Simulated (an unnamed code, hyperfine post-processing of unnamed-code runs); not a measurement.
# LiFeSi2O6: isotropic lines and sites in a paramagnetic 7Li spectrum

Calculated values: DFT, PBEsol+U, plane-wave PAW, default files (PAW set soft_2), collinear spin, scalar-relativistic (unnamed code), contact and point-dipole shifts scaled to 320 K with Θ = 0 K (a pure Curie law); spin-only moments, above the ordering temperature.

```
Fe Si O Li
1.0
     5.11468    0.00000    0.00000
     0.10418    7.85761    0.00000
     0.07216    3.71610    8.07454
Fe Si O Li
2 4 12 2
Cartesian
  3.3960 4.0509 7.2292
  0.7085 1.8984 3.0315
  3.5990 7.3488 7.1665
  3.3694 9.5746 4.9860
  0.8697 7.4283 0.8564
  0.9507 4.3096 0.7926
  5.0446 7.9244 7.6601
  3.1683 8.2172 5.8599
  1.5755 3.5823 7.4942
  3.6874 5.7882 6.7689
  4.2262 9.1931 3.6478
  4.0168 2.8853 5.8573
  1.5640 8.3241 2.0378
  1.7768 2.2382 4.5523
  4.3925 7.7964 0.7473
  1.0590 5.8682 1.2682
  0.5102 3.4115 2.0476
  2.4160 3.8492 0.2599
  0.7614 3.0477 5.8819
  3.4094 8.1019 2.3376
```

7Li MAS at 7.05 T (116.7 MHz), 30 kHz, 320 K; contact and dipolar shift alone, no orbital or quadrupolar part; lines under 1.5 % of the strongest are left out. Lines of the NMR spectrum (strongest = 100):

```tsv
position (ppm)	intensity
-1809.2	2.5
-1552.1	5.9
-1294.9	12
-1037.8	17
-780.6	20
-523.5	15
-310.8	4.1
-266.3	15
-53.7	13
-9.2	17
203.5	32
248.0	24
460.6	50
505.1	21
717.8	33
762.3	20
974.9	56
1019.4	22
1232.1	100
1276.5	39
1489.2	63
1533.7	56
1746.3	19
1790.8	54
2003.5	5.0
2048.0	25
2305.1	8.2
2562.3	2.4
```

**Question.** Which lines are isotropic ones rather than spinning sidebands, and which Li atoms give them?

Sidebands are spaced by 257 ppm (the spinning rate over the resonance of 116.7 MHz). An isotropic line need not be the tallest: it is the area-weighted centre of its own family of sidebands, and the one that stays put when the rate is changed. Isotropic shifts: 762 ppm for atom 19 (3 Fe through links of 105 to 111° (3)), reduced anisotropy -2408 ppm; 975 ppm for atom 20 (3 Fe through links of 110 to 114° (3)), reduced anisotropy -1112 ppm. The families' total areas stand as 1:1; where areas are equal the match rests on the calculation.

Run time: 1.7 min on 4 threads of Arm Neoverse V1, shared host (unnamed code, SCF and fields at the nuclei, PBEsol+U, spin-polarised, LiFeSi2O6, 20 atoms, k-mesh 5×3×3, cutoff 420 eV).

[Logs are printed without paths, hosts, clocks, repeated set-up lines and the standing remarks that a program may print on its own settings, such as how far it seeks lower states.]

[Hosts, paths, dates, database ids (printed as entryN), source tags and the programs' standing remarks are cut or masked in the printed files.]
